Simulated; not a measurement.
# Charge state −2 of V_Sr in SrAl2S4 (Cccm), part 2 of 2

Aim: the structure, spin and electronic states of V_Sr in SrAl2S4 (Cccm) with charge −2. The model is a cell of 56 host atoms with 1 Sr taken out.

Plane-wave PAW DFT, PBEsol; relaxation and single points of a defect supercell at fixed charge in a uniform background.

So far: The starting structure; Relaxation, PBEsol.

### 3. Single point

Level of this step: plane-wave PAW DFT, PBEsol; single point of a charged defect supercell on the structure relaxed with PBEsol.

Defect states can disperse in a cell of this size, so the energy is taken again at a 2×2×2 shifted mesh, on the relaxed structure. This run also reports how far each state near the gap is spread.

The sampling is now a 2×2×2 shifted mesh.

Contents of qm2.point/input.yaml:

```yaml
crystal:
  checkpoint: "../qm2.relax.run"
  host: checkpoint
total_charge: -2
basis:
  ecutwfc: 420
  xc_grid: 2
hamiltonian:
  xc: pbesol
kpoints:
  mp_grid: { grid: [2, 2, 2], shift: [0.5, 0.5, 0.5] }
scf:
  occupations: { method: fermi_dirac, width: 0.01 }
  max_iter: 100
output:
  forces: true
  eigenvalues: true
  charged_corrections:
    epsilon: [5.15, 4.65, 4.64]
    static_epsilon: [9.32, 8.46, 7.92]
    defect_position: [0.875, 0.375, 0.125]
  eigenstates: { localisation: true }
  populations: true
  band_densities: [{ bands: [v1, v1] }, { bands: [c1, c1] }]
  write_density: true
  write_potential: true
  volumetric_format: npy
checkpoint:
  read: "../qm2.relax.run"
  write: "../qm2.point.run"
  compress: false
  write_wavefunctions: false
  write_every: 100000
```

Run with:

```bash
$ dft run input.yaml --threads 4 --pin off --max-ram 7536MiB --backend cpu --events-out ev --progress --plain --runs-dir out
```

Numbers of over 12 decimals in the logs are rounded to 6 here.

What it wrote:

```text
[...]
crystal.checkpoint: the structure is that of <dir>, a `relax` run, at its step 5: its result, under pbesol at a charge of -2 e; 55 atoms read, 0 with a starting moment; crystal.structure_sha256 for this input is
[...]
Crystal: 55 atoms, lattice volume = 1277.713 Å³
Basis set: ecut = 420 eV, 24919 PW (Γ), exchange–correlation on 200×162×160 points (8 copies of the dense FFT grid, shifted against one another)
Bands: 211, of which v1, the nominal top of the filled ones, is band 156 counted from 1 (155 counted from 0)
Symmetry: 1 space group operations
[...]
k-points: 4 of 8 (time reversal used)
[...]
Stability of the state it starts from, as read at its close in the unpolarized treatment: not read negative (Ritz values of 1 − χ₀K, real part plus size of imaginary part, from 1.1 to 1.3, by its mixing steps under no symmetry)
[...]
iter 1 solved again at ethr=6.79e-7 eV; its pass at ethr=3.10e-3 eV (dr2=2.12e-3 eV) is discarded
[...]
SCF iter   6: F=-61221.296858 eV  HF=-61221.296858 eV  |F-HF|=1.83e-8  |Δ(HF+E_count)|=   2.02e-7  Δρ=7.64e-7  dr2=1.86e-8  ethr=3.21e-11  ⟨swp⟩=10.5  Hψ=5467  notcnv=0
SCF 1 converged in 6 iterations: F = -61221.296858 eV  dr2 = 1.86e-8
[...]
SCF converged after 6 iterations
Free energy (F): -61221.296858 eV
[...]
Internal energy: -61221.296858 eV  (E = F + TS)
E sigma→0 (E₀):  -61221.296858 eV
Fermi energy:    6.103750 eV
[...]
--- Forces (eV/Å), atoms counted from 1 ---
  atom   1  Sr     0.00101463    -0.00252326     0.00698967
  atom   2  Sr     0.00094366    -0.00245606    -0.00539741
  [... 16 atoms left out ...]
  atom  19  Al     0.00306551    -0.00763293     0.00357999
  atom  20  Al    -0.00526603     0.00845671    -0.00331257
  [... 5 atoms left out ...]
  atom  26  S      0.01614860     0.00787560     0.00083309
  [... 3 atoms left out ...]
  atom  30  S     -0.02134328    -0.01191009    -0.00115322
  [... 3 atoms left out ...]
  atom  34  S      0.01823166     0.00371899    -0.00118860
  [... 2 atoms left out ...]
  atom  37  S     -0.00891396    -0.00839004     0.00545630
  [... 4 atoms left out ...]
  atom  42  S     -0.00355650     0.00569977     0.00213662
  atom  43  S     -0.01969232     0.00550837     0.00422186
  atom  44  S      0.01058081     0.00419122     0.00820678
  [... 1 atom left out ...]
  atom  46  S      0.02098480     0.00456049     0.00684096
  [... 9 atoms left out ...]
  max |Σ_I F_I| component: 5.61e-6 eV/Å
[...]
F Makov-Payne    = n/a  (the rows are of the electrons' constant alone; dft place-levels tells what screens the charge)
[...]
--- Band table (eV) ---
[...]
[... further k-points left out ...]
--- Löwdin populations: 55 sites ---
  site symbol       q [e]
     0     Sr      8.3332
     1     Sr      8.3268
  [... 16 atoms left out ...]
    18     Al      2.4352
    19     Al      2.4353
  [... 5 atoms left out ...]
    25      S      6.5121
  [... 3 atoms left out ...]
    29      S      6.5122
  [... 3 atoms left out ...]
    33      S      6.5124
  [... 2 atoms left out ...]
    36      S      6.5122
  [... 4 atoms left out ...]
    41      S      6.5120
    42      S      6.5123
    43      S      6.5122
  [... 1 atom left out ...]
    45      S      6.5124
  [... 9 atoms left out ...]
  spilling = 0.012731 (of n_electrons = 312.000000)
--- Band densities, each state counted as filled ---
  window                                       electrons  max residual (eV)  cut levels
  bands: [v1, v1]                               2.000000             1.8e-9           0
  bands: [c1, c1]                               2.000000             4.7e-4           0
```

Elapsed: 88 s, on 4 threads of Arm Neoverse V1, shared host; peak memory 4.7 GiB; 5.6 min of CPU time.

In the SCF lines HF is the Harris–Foulkes energy and dr2 the Hartree energy of the density residual, in eV; the loop may stop once dr2 is under the threshold and the program's other checks hold. Hψ counts applications of the Hamiltonian.

Under PBEsol at a 2×2×2 shifted mesh the largest force component on this structure is 0.02 eV/Å.

From eigenstates.tsv, first k-point; energies on the run's zero. The participation number counts the atoms that a state is spread over, of 55; bands count from 0.

```csv
spin,band,energy (eV),occupation,participation,largest share on,share
both,150,3.854,2.00,13.8,S30,0.16
both,151,3.952,2.00,27.2,S26,0.11
both,152,4.013,2.00,30.3,S42,0.08
both,153,4.043,2.00,30.3,S44,0.06
both,154,4.130,2.00,20.2,S37,0.11
both,155,4.172,2.00,20.7,S42,0.09
both,156,8.023,0.00,36.7,Sr5,0.07
both,157,8.094,0.00,35.8,Sr4,0.08
both,158,8.198,0.00,43.4,Sr1,0.04
both,159,8.250,0.00,49.0,Sr6,0.04
both,160,8.285,0.00,48.2,Sr7,0.03
```

Under PBEsol at the first k-point of a 2×2×2 shifted mesh, the highest filled state is spread over 21 of 55 atoms, and the lowest empty one, 3.85 eV above it, is spread over 37 of 55 atoms.

Löwdin populations of the atoms near the centre, and their excess over far atoms of the same element, which can also hold differences between inequivalent host sites (the log counts sites from 0):

```csv
atom,distance from the centre (Å),electrons,excess
S37,3.10,6.512,-0.080
S34,3.10,6.512,-0.080
S26,3.11,6.512,-0.080
S30,3.12,6.512,-0.080
S42,3.17,6.512,-0.080
S44,3.17,6.512,-0.080
S43,3.17,6.512,-0.080
S46,3.17,6.512,-0.080
```

Smooth density of the highest filled band in the ac plane at fractional y = 0.375, through the centre, with atoms of Sr and Al and S within 0.45 Å of it.

Values in units of 1e-2 Å⁻³, 13 rows by 16 columns, each cell a mean:
```
0.5 2.8 1.7 1.6 0.1 0.1 0.2 0.1 0.0 0.3 0.4 0.2 0.0 0.3 0.8 0.2
0.2 0.9 1.1 2.2 0.5 0.1 0.5 0.4 0.1 0.2 0.6 0.3 0.0 0.3 3.2 2.6
0.4 0.0 0.1 0.2 0.3 0.0 0.4 0.3 0.2 0.0 0.1 0.2 0.0 0.0 0.4 1.4
0.2 0.0 0.0 0.0 0.0 0.0 0.0 0.2 0.2 0.1 0.0 0.0 0.0 0.1 0.2 0.4
0.1 0.0 0.0 0.0 0.0 0.0 0.0 0.0 0.0 0.0 0.0 0.0 0.0 0.1 0.1 0.1
0.1 0.1 0.1 0.0 0.0 0.0 0.0 0.0 0.2 0.3 0.0 0.0 0.0 0.0 0.1 0.0
0.1 0.5 0.4 0.1 0.0 0.1 0.0 0.0 0.1 0.4 0.2 0.1 0.0 0.0 0.2 0.1
0.2 0.5 0.5 0.3 0.0 0.2 0.6 0.1 0.0 0.4 3.5 1.7 0.1 0.4 0.6 1.3
1.5 0.1 0.3 0.2 0.0 0.1 0.6 0.5 0.2 0.1 2.1 2.8 0.3 0.5 2.2 2.7
1.1 0.3 0.0 0.0 0.0 0.0 0.0 0.3 0.5 0.1 0.1 0.3 0.2 0.1 1.0 1.0
0.1 0.1 0.0 0.0 0.0 0.0 0.0 0.0 0.2 0.1 0.0 0.0 0.0 0.0 0.0 0.2
0.1 0.0 0.0 0.0 0.0 0.0 0.0 0.0 0.0 0.1 0.0 0.1 0.1 0.0 0.0 0.0
0.5 0.6 0.4 0.1 0.0 0.0 0.0 0.0 0.0 0.1 0.2 0.0 0.0 0.0 0.0 0.0
```
Columns run along a (14.7 Å), rows up along c (11.9 Å). Atoms in or near the plane, at fractional coordinates: Sr at (0.87, 0.63), Al at (0.63, 0.12), Al at (0.62, 0.62), Al at (0.12, 0.13), Al at (0.13, 0.63), S at (0.16, 0.42), S at (0.16, 0.92), S at (0.92, 0.34), S at (0.92, 0.83), S at (0.42, 0.33), S at (0.42, 0.83).

Smooth density of the lowest empty band in the ac plane at fractional y = 0.375, through the centre, with atoms of Sr and Al and S within 0.45 Å of it.

Values in units of 1e-3 Å⁻³, 13 rows by 16 columns, each cell a mean:
```
0.2 1.3 1.1 0.9 0.9 0.9 2.6 2.7 1.6 1.9 1.7 1.0 1.3 0.4 0.1 0.1
0.4 0.4 0.4 0.5 0.5 0.7 1.6 2.8 1.4 1.2 2.4 1.1 0.6 0.4 0.5 0.6
1.3 1.3 0.6 1.3 1.7 1.6 2.7 2.0 0.8 1.1 0.9 0.7 0.6 0.4 0.7 1.2
0.9 2.7 2.0 1.0 2.4 2.9 2.3 1.1 0.9 1.7 1.7 0.8 0.7 0.7 1.3 1.0
0.8 0.8 1.8 1.3 1.6 3.0 2.9 1.3 1.0 1.3 2.2 2.1 1.5 2.5 3.4 1.5
0.5 0.8 1.8 3.1 0.9 2.0 3.1 2.3 0.9 1.2 1.4 3.6 2.2 3.0 1.5 1.1
0.5 1.2 1.2 2.4 1.3 1.0 2.5 2.7 1.7 0.8 0.7 1.9 1.9 1.0 0.4 0.7
0.5 0.8 1.0 1.4 1.1 0.7 1.9 2.1 1.3 1.0 1.2 0.6 0.8 0.6 0.3 0.6
0.3 0.4 0.5 1.4 1.3 1.0 1.2 1.7 0.7 0.9 0.8 0.6 0.2 0.2 0.7 1.1
1.2 1.6 1.0 1.2 2.2 2.2 1.7 1.5 0.6 1.4 1.0 0.3 0.1 0.1 0.1 0.5
1.9 2.1 2.4 1.3 2.0 2.9 2.4 1.1 0.9 1.3 1.8 0.6 0.1 0.0 0.0 0.2
0.8 1.5 1.1 1.3 1.2 2.5 3.0 1.8 1.0 1.7 1.4 2.3 0.4 0.0 0.0 0.1
0.3 1.0 0.6 1.3 0.8 1.6 3.0 2.6 1.1 1.0 1.9 3.6 1.4 0.2 0.0 0.1
```
Columns run along a (14.7 Å), rows up along c (11.9 Å). Atoms in or near the plane, at fractional coordinates: Sr at (0.87, 0.63), Al at (0.63, 0.12), Al at (0.62, 0.62), Al at (0.12, 0.13), Al at (0.13, 0.63), S at (0.16, 0.42), S at (0.16, 0.92), S at (0.92, 0.34), S at (0.92, 0.83), S at (0.42, 0.33), S at (0.42, 0.83).

Electrostatic potential energy in the ac plane at fractional y = 0.375, through the centre, with atoms of Sr and Al and S within 0.45 Å of it. With pseudopotentials it is smooth inside the atoms' cores, unlike the true potential.

Ten even steps from '0' (-32 eV) to '9' (11 eV), each cell a mean:
```
99840026899999999999999841258899999999999
99971001699999988899999861015899999888999
99997300489999863358999986212689999853579
99999865689999972002799999765789999840016
68999999999999996200379999998888999973001
57888999999999999742478889999988878887522
77655789999999999998777667899987644578887
87545557999999999999986444689988510015789
98656755799999999999986467557898730000478
89865554689999999999998656655899862000058
88887655689999999999999875445789987520157
88865577789999999999999876667789999876667
89840026899999999999999731368899999988888
99961001689999988899999850015899999877899
99997300489999874358999985113799999742368
89999865689999973002799999766799999850004
68999999999999996200279999999999999984101
67888999999999999742368889999999999998643
77556789999999999998777667899999999999998
87555468999999999999987544578999999999999
98656755899999999999997557656899999999999
99865654689999999999998755655799999999999
99987555689999999999999876544689999999999
99865677889999999999999877766789999999999
```
Columns run along a (14.7 Å; values clipped at the 3rd and 97th percentile), rows up along c (11.9 Å). Atoms in or near the plane, at fractional coordinates: Sr at (0.87, 0.63), Al at (0.63, 0.12), Al at (0.62, 0.62), Al at (0.12, 0.13), Al at (0.13, 0.63), S at (0.16, 0.42), S at (0.16, 0.92), S at (0.92, 0.34), S at (0.92, 0.83), S at (0.42, 0.33), S at (0.42, 0.83).

From the caveats of place-levels on the PBEsol run of this state at a 2×2×2 shifted mesh, each cut to its opening words:

- charge −2: it parts from the run at its places by a charge that spreads by about 2.8 Å along one vector (1.6 Å or more is wide), by its potential at epsilon [5.15, 4.65, [...]
- charge −2: its displacements don't fall off away from the defect: farther atoms stand 0.02 Å off the host's places

### 4. Summary of results

* charge: −2
* total moment: none, the run has no spin polarisation
* energy gained in the first finished relaxation of this state as set up: 0.84 eV, from the randomly displaced start
* largest displacement from the ideal sites: 0.11 Å
* atoms nearest to the centre: S 3.10, S 3.10, S 3.11, S 3.12, S 3.17, S 3.17, S 3.17, S 3.17 Å
* highest filled state at the first k-point: spread over 21 of 55 atoms
* lowest empty state at the first k-point: 3.85 eV above it, spread over 37 of 55 atoms

**Reading.** At charge −2 the cell relaxes by 0.84 eV from its start (a figure that depends in part on that start) in its first finished relaxation; after the last one (PBEsol) atoms stand up to 0.11 Å from the ideal sites; at the first k-point the highest filled state is spread over 21 of 55 atoms and the lowest empty one lies 3.85 eV above it. place-levels (PBEsol) holds charge −2 at 0 μB, and puts (−1/−2) at 0.62 eV above the valence top, with a gap of 3.80 eV. The energy fell by 0.836 eV from the randomly displaced start; against the sites as typed, Al14 ends farthest off, by 0.11 Å, once the mean shift is taken out. Against a neutral run at the same places, place-levels reads the difference in charge as wide (2.75 Å where it is widest against the cell, wide from 1.60 Å); the carrier so read can be that of either run. What this leaves open: PBEsol makes the gap too small and tends to spread out bound carriers.

[Logs are printed without paths, hosts, clocks, repeated set-up lines and the standing remarks that a program may print on its own settings, such as how far it seeks lower states.]

[Hosts, paths, dates, database ids (printed as entryN), source tags and the programs' standing remarks are cut or masked in the printed files.]

[A defect's name tells the site on which it was built; relaxed atoms can leave that site.]

[For some hosts the program warned that the k-mesh of the response run may be too coarse for force constants and the static dielectric constant; such warnings are not shown here.]
